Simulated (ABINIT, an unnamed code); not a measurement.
# AlHO2 (Pmn2_1): bands and cutoff in G0W0 with ABINIT

Wanted: a converged G0W0 gap of AlHO2 (Pmn2_1), or an estimate of the limit.

Main program and level: ABINIT 10.8.3; LDA and many-body steps on it, plane waves.

## (1) Starting point

It takes space group Pmn2_1 (No. 31, orthorhombic). Conventional cell: a = 2.832 Å, b = 4.224 Å, c = 4.712 Å, α = 90.00°, β = 90.00°, γ = 90.00°. Al has 6 O at 1.86 to 2.03 Å nearest. H has 1 O at 1.05 Å nearest. Nearest to O lie 1 H at 1.50 Å and 3 Al at 1.86 to 1.88 Å. Nearest to O lie 1 H at 1.05 Å and 3 Al at 1.96 to 2.03 Å. Farther neighbours and most contacts between anions are not listed.

The cell and positions come from the Crystallography Open Database and are kept as given unless a step says otherwise.

## (2) Empty states on the mesh, 4×2×2 mesh, 115 bands

This step: ABINIT 10.8.3; DFT, LDA, plane waves, norm-conserving pseudopotentials.

The sums over transitions need many empty states on a uniform mesh; this step solves for them.

Input file run.abi:

```
acell 3*1.0 Angstrom
rprim 
  2.832030000000 0.000000000000 0.000000000000
  0.000000000000 4.224170000000 0.000000000000
  0.000000000000 0.000000000000 4.712470000000
ntypat 3
znucl 13 1 8
natom 8
typat 1 1 2 2 3 3 3 3
xred 
  0.000000000000 0.725100000000 0.000000000000
  0.500000000000 0.274900000000 0.500000000000
  0.000000000000 0.800200000000 0.483400000000
  0.500000000000 0.199800000000 0.983400000000
  0.000000000000 0.501300000000 0.656000000000
  0.500000000000 0.498700000000 0.156000000000
  0.000000000000 0.000800000000 0.353000000000
  0.500000000000 0.999200000000 0.853000000000
pp_dirpath "pseudos"
pseudos "Al.upf, H.upf, O.upf"
ecut 36
ngkpt 4 2 2
nshiftk 1
shiftk 0 0 0
kptopt 1
chksymbreak 0
irdden 1
istwfk *1
nband 115
prtvol 0
optdriver 6
gwr_task "HDIAGO"
paral_kgb 0
occopt 1
indata_prefix "in"
outdata_prefix "out"
tmpdata_prefix "tmp"
```

The run is started by

```console
$ OMP_NUM_THREADS=1 mpirun -n 4 abinit run.abi > log
```

Output:

```text
.Version 10.8.3 of ABINIT. v10.8.2 released Aug 2026.

 Symmetries : space group Pm n 2_1 (# 31); Bravais oP (primitive ortho.)
[... echo of the input left out ...]
== DATASET  1 ==================================================================
-   mpi_nproc: 4, omp_nthreads: 1 (-1 if OMP is not activated)

--- !DatasetInfo
iteration_state: {dtset: 1, }
dimensions: {natom: 8, nkpt: 12, mband: 115, nsppol: 1, nspinor: 1, nspden: 1, mpw: 3944, }
cutoff_energies: {ecut:  36.0, pawecutdg:  -1.0, }
[...]
Direct band gap semiconductor
 Fundamental gap:     6.011 (eV)
   VBM:     4.487 (eV) at k: [ 0.0000E+00,  0.0000E+00,  0.0000E+00]
   CBM:    10.499 (eV) at k: [ 0.0000E+00,  0.0000E+00,  0.0000E+00]
 Direct gap:         6.011 (eV) at k: [ 0.0000E+00,  0.0000E+00,  0.0000E+00]

== END DATASET(S) ==============================================================
================================================================================

 -outvars: echo values of variables after computation  --------
           etotal      0.0000000000E+00
            nband         115
             nkpt          12
          spgroup          31
 [... the other variables as echoed above ...]

 Calculation completed.
```

Wall time 3.3 min (4 MPI ranks of Arm Neoverse N1, shared host); peak memory 3.6 GiB; 13 min of CPU time.

This step gave:

* gap: 6.011 eV
* k of the valence top: 0, 0, 0
* k of the conduction bottom: 0, 0, 0
* least direct gap: 6.011 eV
* k points computed: 12
* lowest point of the top converged band, above the valence top: 69.8400 eV

On this mesh the gap is 6.011 eV.

The density comes from a self-consistent run that is not shown.

## (3) Screening, 4×2×2 mesh, 27 bands, screening to 62.6 eV

The RPA dielectric matrix is built and inverted for each q.

This step: RPA screening on LDA, plane waves, norm-conserving pseudopotentials.

run.abi, as its differences from that of step 2:

```diff
@@ -26,10 +26,11 @@
 chksymbreak 0
-irdden 1
 istwfk *1
-nband 115
-prtvol 0
-optdriver 6
-gwr_task "HDIAGO"
-paral_kgb 0
 occopt 1
+irdwfk 1
+optdriver 3
+nband 27
+ecuteps 2.3
+inclvkb 2
+awtr 1
+symchi 1
 indata_prefix "in"
```

Output:

```text
.Version 10.8.3 of ABINIT. v10.8.2 released Aug 2026.

 Symmetries : space group Pm n 2_1 (# 31); Bravais oP (primitive ortho.)
[... echo of the input left out ...]
== DATASET  1 ==================================================================
-   mpi_nproc: 4, omp_nthreads: 1 (-1 if OMP is not activated)

--- !DatasetInfo
iteration_state: {dtset: 1, }
dimensions: {natom: 8, nkpt: 12, mband: 27, nsppol: 1, nspinor: 1, nspden: 1, mpw: 3944, }
cutoff_energies: {ecut:  36.0, pawecutdg:  -1.0, }
electrons: {nelect:   3.20000000E+01, charge:   0.00000000E+00, occopt:   1.00000000E+00, tsmear:   1.00000000E-02, }

 SCREENING: Calculation of the susceptibility and dielectric matrices

 Based on a program developped by R.W. Godby, V. Olevano, G. Onida, and L. Reining.
 Incorporated in ABINIT by V. Olevano, G.-M. Rignanese, and M. Torrent.
.Using double precision arithmetic ; gwpc =  8

[... cell and pseudopotentials left out ...]
--------------------------------------------------------------------------------

 ==== K-mesh for the wavefunctions ====
 Number of points in the irreducible wedge :    12
[... list of points left out ...]
 Together with  4 symmetry operations and time-reversal symmetry
 yields    16 points in the full Brillouin Zone.

 ==== Q-mesh for the screening function ====
 Number of points in the irreducible wedge :    12
[... list of points left out ...]
 Together with  4 symmetry operations and time-reversal symmetry
 yields    16 points in the full Brillouin Zone.

 setmesh: FFT mesh size selected  =    20x   27x   32
          total number of points  =        17280

 vcoul_init : cutoff-mode = AUXILIARY_FUNCTION
 q-points for optical limit:   1
     1)      0.000010    0.000020    0.000030

- screening: taking advantage of time-reversal symmetry
- Maximum band index for partially occupied states nbvw = 16
- Remaining bands to be divided among processors   nbcw = 11
- Number of bands treated by each node ~2

 Number of electrons calculated from density =   32.0000; Expected =   32.0000
 average of density, n =  0.084113
 r_s =    1.4158
 omega_plasma =   27.9762 [eV]

 calculating chi0 at frequencies [eV] :
  1    0.000000E+00    0.000000E+00
  2    0.000000E+00    2.797618E+01

--------------------------------------------------------------------------------
  q-point number  1        q = ( 0.000000, 0.000000, 0.000000) [r.l.u.]
--------------------------------------------------------------------------------
[... chi0 elements left out ...]
 For q-point:  0.000010 0.000020 0.000030
  dielectric constant =   2.8904
  dielectric constant without local fields =   2.9477

  Average fulfillment of the sum rule on Im[epsilon] for q-point    1 :     16.97  [%]
[... wings left out ...]
  q-point number  2        q = ( 0.250000, 0.000000, 0.000000) [r.l.u.]
--------------------------------------------------------------------------------
[... chi0 elements left out ...]
  Average fulfillment of the sum rule on Im[epsilon] for q-point    2 :     26.53  [%]

 [... 10 further q-points ...]
```

The job ended after 9.8 s (4 MPI ranks; peak memory 0.66 GiB).

This step gave:

* ε∞ with local fields, on this mesh, along the program's q direction: 2.890
* the same without local fields: 2.948
* plasma frequency: 27.98 eV
* plane waves in the screening matrix: 69

Local fields lower ε∞ by 2 %. On a Γ-centred mesh this coarse the value itself is usually too large, while a short band sum pulls it down.

## (4) 27 bands, 62.6 eV

The self-energy is evaluated for the states that the input lists, and the levels follow from it, in one-shot runs by the linearised quasiparticle equation.

This step: G0W0 on LDA, plane waves, norm-conserving pseudopotentials.

run.abi, as its differences from that of step 3:

```diff
@@ -29,8 +29,15 @@
 irdwfk 1
-optdriver 3
+optdriver 4
 nband 27
+gwcalctyp 0
+ecutsigx 36
+symsigma 1
+nkptgw 1
+kptgw 
+  0.0000000000 0.0000000000 0.0000000000
+bdgw 
+  15 18
 ecuteps 2.3
-inclvkb 2
-awtr 1
-symchi 1
+irdscr 1
+ppmodel 1
 indata_prefix "in"
```

Output:

```text
.Version 10.8.3 of ABINIT. v10.8.2 released Aug 2026.

 Symmetries : space group Pm n 2_1 (# 31); Bravais oP (primitive ortho.)
[... echo of the input left out ...]
== DATASET  1 ==================================================================
-   mpi_nproc: 4, omp_nthreads: 1 (-1 if OMP is not activated)

--- !DatasetInfo
iteration_state: {dtset: 1, }
dimensions: {natom: 8, nkpt: 12, mband: 27, nsppol: 1, nspinor: 1, nspden: 1, mpw: 3944, }
cutoff_energies: {ecut:  36.0, pawecutdg:  -1.0, }
electrons: {nelect:   3.20000000E+01, charge:   0.00000000E+00, occopt:   1.00000000E+00, tsmear:   1.00000000E-02, }

 SIGMA: Calculation of the GW corrections

 Based on a program developped by R.W. Godby, V. Olevano, G. Onida, and L. Reining.
 Incorporated in ABINIT by V. Olevano, G.-M. Rignanese, and M. Torrent.
.Using double precision arithmetic ; gwpc =  8

[... cell and pseudopotentials left out ...]
--------------------------------------------------------------------------------

 ==== K-mesh for the wavefunctions ====
 Number of points in the irreducible wedge :    12
[... list of points left out ...]
 Together with  4 symmetry operations and time-reversal symmetry
 yields    16 points in the full Brillouin Zone.

 ==== Q-mesh for screening function ====
 Number of points in the irreducible wedge :    12
[... list of points left out ...]
 Together with  4 symmetry operations and time-reversal symmetry
 yields    16 points in the full Brillouin Zone.

 vcoul_init : cutoff-mode = AUXILIARY_FUNCTION
 q-points for optical limit:   1
     1)      0.000010    0.000020    0.000030
 setmesh: FFT mesh size selected  =    30x   45x   50
          total number of points  =        67500

 Number of electrons calculated from density =   32.0000; Expected =   32.0000
 average of density, n =  0.084113
 r_s =    1.4158
 omega_plasma =   27.9762 [eV]

 === KS Band Gaps ===
  >>>> For spin  1
   Minimum direct gap =   6.0114 [eV], located at k-point      :   0.0000  0.0000  0.0000
   Fundamental gap    =   6.0114 [eV], Top of valence bands at :   0.0000  0.0000  0.0000
                                       Bottom of conduction at :   0.0000  0.0000  0.0000
 SIGMA fundamental parameters:
 PLASMON POLE MODEL  1
 number of plane-waves for SigmaX                 3891
 number of plane-waves for SigmaC and W             69
 number of plane-waves for wavefunctions          3891
 number of bands                                    27
 number of independent spin polarizations            1
 number of spinorial components                      1
 number of k-points in IBZ                          12
 number of q-points in IBZ                          12
 number of symmetry operations                       4
 number of k-points in BZ                           16
 number of q-points in BZ                           16
 number of frequencies for dSigma/dE                 9
 frequency step for dSigma/dE [eV]                0.25
 number of omega for Sigma on real axis              0
 max omega for Sigma on real axis  [eV]           0.00
 zcut for avoiding poles [eV]                     0.10

 EPSILON^-1 parameters (SCR file):
 dimension of the eps^-1 matrix on file             69
 dimension of the eps^-1 matrix used                69
 number of plane-waves for wavefunctions          3891
 number of bands                                    27
 number of q-points in IBZ                          12
 number of frequencies                               2
 number of real frequencies                          1
 number of imag frequencies                          1

 matrix elements of self-energy operator (all in [eV])

 Perturbative Calculation

--- !SelfEnergy_ee
iteration_state: {dtset: 1, }
kpoint     : [   0.000,    0.000,    0.000, ]
spin       : 1
KS_gap     :    6.011
QP_gap     :    9.298
Delta_QP_KS:    3.286
data: !SigmaeeData |
     Band     E0 <VxcDFT>   SigX SigC(E0)      Z dSigC/dE  Sig(E)    E-E0       E
       15   4.265 -20.436 -25.850   4.392   0.822  -0.216 -21.276  -0.840   3.425
       16   4.487 -20.268 -25.746   4.451   0.819  -0.220 -21.110  -0.842   3.645
       17  10.499 -14.157  -8.890  -2.450   0.868  -0.152 -11.713   2.444  12.943
       18  13.455 -10.364  -4.654  -2.335   0.885  -0.129  -7.376   2.989  16.444

== END DATASET(S) ==============================================================
================================================================================

 -outvars: echo values of variables after computation  --------
           etotal      0.0000000000E+00
            nband          27
             nkpt          12
          spgroup          31
 [... the other variables as echoed above ...]

 Calculation completed.
```

Wall time 4.1 s (4 MPI ranks); peak memory 0.3 GiB; 16 s of CPU time.

This step gave:

- G0W0 gap on the points computed: 9.298 eV
- starting gap on the mesh: 6.011 eV
- k of the valence top: 0, 0, 0
- k of the conduction bottom: 0, 0, 0
- Z at the valence top: 0.819
- Z at the conduction bottom: 0.868
- least direct G0W0 gap on the computed points: 9.298 eV

The gap on the mesh goes from 6.01 eV to 9.30 eV, a correction of +3.29 eV.

## (5) Screening, 4×2×2 mesh, 53 bands, screening to 114.3 eV

This step: RPA screening on LDA, plane waves, norm-conserving pseudopotentials.

run.abi, as its differences from that of step 4:

```diff
@@ -29,15 +29,8 @@
 irdwfk 1
-optdriver 4
-nband 27
-gwcalctyp 0
-ecutsigx 36
-symsigma 1
-nkptgw 1
-kptgw 
-  0.0000000000 0.0000000000 0.0000000000
-bdgw 
-  15 18
-ecuteps 2.3
-irdscr 1
-ppmodel 1
+optdriver 3
+nband 53
+ecuteps 4.2
+inclvkb 2
+awtr 1
+symchi 1
 indata_prefix "in"
```

Output:

```text
.Version 10.8.3 of ABINIT. v10.8.2 released Aug 2026.

 Symmetries : space group Pm n 2_1 (# 31); Bravais oP (primitive ortho.)
[... echo of the input left out ...]
== DATASET  1 ==================================================================
-   mpi_nproc: 4, omp_nthreads: 1 (-1 if OMP is not activated)

--- !DatasetInfo
iteration_state: {dtset: 1, }
dimensions: {natom: 8, nkpt: 12, mband: 53, nsppol: 1, nspinor: 1, nspden: 1, mpw: 3944, }
cutoff_energies: {ecut:  36.0, pawecutdg:  -1.0, }
electrons: {nelect:   3.20000000E+01, charge:   0.00000000E+00, occopt:   1.00000000E+00, tsmear:   1.00000000E-02, }

 SCREENING: Calculation of the susceptibility and dielectric matrices

 Based on a program developped by R.W. Godby, V. Olevano, G. Onida, and L. Reining.
 Incorporated in ABINIT by V. Olevano, G.-M. Rignanese, and M. Torrent.
.Using double precision arithmetic ; gwpc =  8

[... cell and pseudopotentials left out ...]
--------------------------------------------------------------------------------

 ==== K-mesh for the wavefunctions ====
 Number of points in the irreducible wedge :    12
[... list of points left out ...]
 Together with  4 symmetry operations and time-reversal symmetry
 yields    16 points in the full Brillouin Zone.

 ==== Q-mesh for the screening function ====
 Number of points in the irreducible wedge :    12
[... list of points left out ...]
 Together with  4 symmetry operations and time-reversal symmetry
 yields    16 points in the full Brillouin Zone.

 setmesh: FFT mesh size selected  =    20x   30x   36
          total number of points  =        21600

 vcoul_init : cutoff-mode = AUXILIARY_FUNCTION
 q-points for optical limit:   1
     1)      0.000010    0.000020    0.000030

- screening: taking advantage of time-reversal symmetry
- Maximum band index for partially occupied states nbvw = 16
- Remaining bands to be divided among processors   nbcw = 37
- Number of bands treated by each node ~9

 Number of electrons calculated from density =   32.0000; Expected =   32.0000
 average of density, n =  0.084113
 r_s =    1.4158
 omega_plasma =   27.9762 [eV]

 calculating chi0 at frequencies [eV] :
  1    0.000000E+00    0.000000E+00
  2    0.000000E+00    2.797618E+01

--------------------------------------------------------------------------------
  q-point number  1        q = ( 0.000000, 0.000000, 0.000000) [r.l.u.]
--------------------------------------------------------------------------------
[... chi0 elements left out ...]
 For q-point:  0.000010 0.000020 0.000030
  dielectric constant =   3.1203
  dielectric constant without local fields =   3.3063

  Average fulfillment of the sum rule on Im[epsilon] for q-point    1 :     39.13  [%]
[... wings left out ...]
  q-point number  2        q = ( 0.250000, 0.000000, 0.000000) [r.l.u.]
--------------------------------------------------------------------------------
[... chi0 elements left out ...]
  Average fulfillment of the sum rule on Im[epsilon] for q-point    2 :     51.23  [%]

 [... 10 further q-points ...]
```

It took 30 s on 4 MPI ranks; peak memory 0.86 GiB.

This step gave:

```
ε∞ with local fields, on this mesh, along the program's q direction : 3.120
the same without local fields                                       : 3.306
plasma frequency                                                    : 27.98 eV
plane waves in the screening matrix                                 : 163
```

(Part 1 of 2 ends here.)

[Paths, hosts, dates, memory and timing lines, banners, echoed tables and standing remarks are left out of the program output.]

[Logs are printed without paths, hosts, clocks, repeated set-up lines and the standing remarks that a program may print on its own settings, such as how far it seeks lower states.]

[Runs of the session that timed out or met a known fault of the program may be left out.]

[Hosts, paths, dates, database ids (printed as entryN), source tags and the programs' standing remarks are cut or masked in the printed files.]

[G0W0 gaps are taken among the corrected bands and points alone; a level outside them can change the order at an edge.]

[Where the unnamed code stands beside ABINIT at settings called matched, ABINIT's density can come from a denser mesh and the files from another edition; pairs whose starting gaps differed by over 0.03 eV were left out, so agreement reads better than it is.]
